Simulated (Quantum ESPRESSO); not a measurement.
Entries from a set of simulations; values are calculated unless marked as measured.

### Li2O (Fm-3m): phonons by linear response

The structure is cubic, space group Fm-3m (No. 225). Conventional cell: a = 4.491 Å, b = 4.491 Å, c = 4.491 Å, α = 90.00°, β = 90.00°, γ = 90.00°. Nearest to Li lie 4 O at 1.94 Å. Nearest to O lie 8 Li at 1.94 Å. Farther neighbours and most contacts between anions are not listed.

```xyz
3
Lattice="-2.2455 0.0000 2.2455 0.0000 2.2455 2.2455 -2.2455 2.2455 0.0000" Properties=species:S:1:pos:R:3 pbc="T T T"
Li   -3.3683    3.3683    3.3683
Li   -1.1228    1.1228    1.1228
O     0.0000    0.0000    0.0000
```

```
method                                                             : DFT LDA, scalar-relativistic, plane waves, PseudoDojo norm-conserving pseudopotentials
program                                                            : Quantum ESPRESSO 7.5
settings of one run                                                : cutoff 84 Ry, 8×8×8 k-mesh, fixed occupations, response threshold 1.00e-18, field response on, 4×4×4 q-mesh
notes                                                              : These are harmonic frequencies at zero temperature: anharmonic shifts and linewidths and thermal expansion are left out.
space group after relaxation                                       : Fm-3m
volume per atom                                                    : 7.55 Å³
gap on the k-mesh                                                  : 4.98 eV
highest optical zone-centre mode (no LO-TO term)                   : 562.8 cm⁻¹
lowest optical zone-centre mode                                    : 481.0 cm⁻¹
highest mode moved by the LO-TO term                               : 741.9 cm⁻¹
mean high-frequency dielectric constant                            : 2.90
largest Born charge in size (third of the trace)                   : 1.78 e
mean static dielectric constant                                    : 6.89
q mesh                                                             : 4×4×4
lowest mode on the q mesh (acoustic ones at the zone centre apart) : 193.1 cm⁻¹
zero-point energy per atom                                         : 85.2 meV
heat capacity at 300 K                                             : 16.9 J/(mol atoms K)
vibrational entropy at 300 K                                       : 11.4 J/(mol atoms K)
imaginary modes on the q mesh                                      : none
```

Li2O (Fm-3m) is dynamically stable on the 4×4×4 mesh; its spectrum reaches 757 cm⁻¹. At the LDA level the optical modes of Li2O (Fm-3m) at the zone centre (no LO-TO term) run from 481 to 563 cm⁻¹.

Measured cost of this study's runs, whether or not they are used above (LDA, Li2O, 3 atoms), on shared hosts:

| program | run | k-mesh | cutoff | q-mesh | hardware | runs | wall time |
| --- | --- | --- | --- | --- | --- | --- | --- |
| Quantum ESPRESSO's pw.x | SCF | 6×6×6 | 84 Ry | – | 4 MPI ranks of Arm Neoverse V1 | 1 | 1.9 s |
| Quantum ESPRESSO's pw.x | cell relaxation | 8×8×8 | 101 Ry | – | 4 MPI ranks of Arm Neoverse V1 | 1 | 16 s |
| Quantum ESPRESSO's pw.x | SCF | 8×8×8 | 84 Ry | – | 4 MPI ranks of Arm Neoverse V1 | 1 | 3.5 s |
| Quantum ESPRESSO's ph.x | phonons by linear response | 8×8×8 | 84 Ry | 4×4×4 | 4 MPI ranks of Arm Neoverse V1 | 1 | 22 min |
| Quantum ESPRESSO's q2r.x | real-space force constants | 8×8×8 | 84 Ry | 4×4×4 | 1 thread of Arm Neoverse V1 | 1 | 0.49 s |
| Quantum ESPRESSO's matdyn.x | phonon dispersion | 8×8×8 | 84 Ry | 4×4×4 | 1 thread of Arm Neoverse V1 | 3 | 0.49 to 0.5 s each |
| Quantum ESPRESSO's matdyn.x | phonon density of states | 8×8×8 | 84 Ry | 4×4×4 | 1 thread of Arm Neoverse V1 | 1 | 20 s |
| Quantum ESPRESSO's dynmat.x | zone-centre modes, IR and Raman | 8×8×8 | 84 Ry | – | 1 thread of Arm Neoverse V1 | 4 | 0.45 s each |

Each time is that of one step. Some steps read the files of earlier runs, which need not all be listed here.

[Host names and launcher messages were left out of these logs when they were recorded.]

[Logs are printed without paths, hosts, clocks, repeated set-up lines and the standing remarks that a program may print on its own settings, such as how far it seeks lower states.]

[Hosts, paths, dates, database ids (printed as entryN), source tags and the programs' standing remarks are cut or masked in the printed files.]
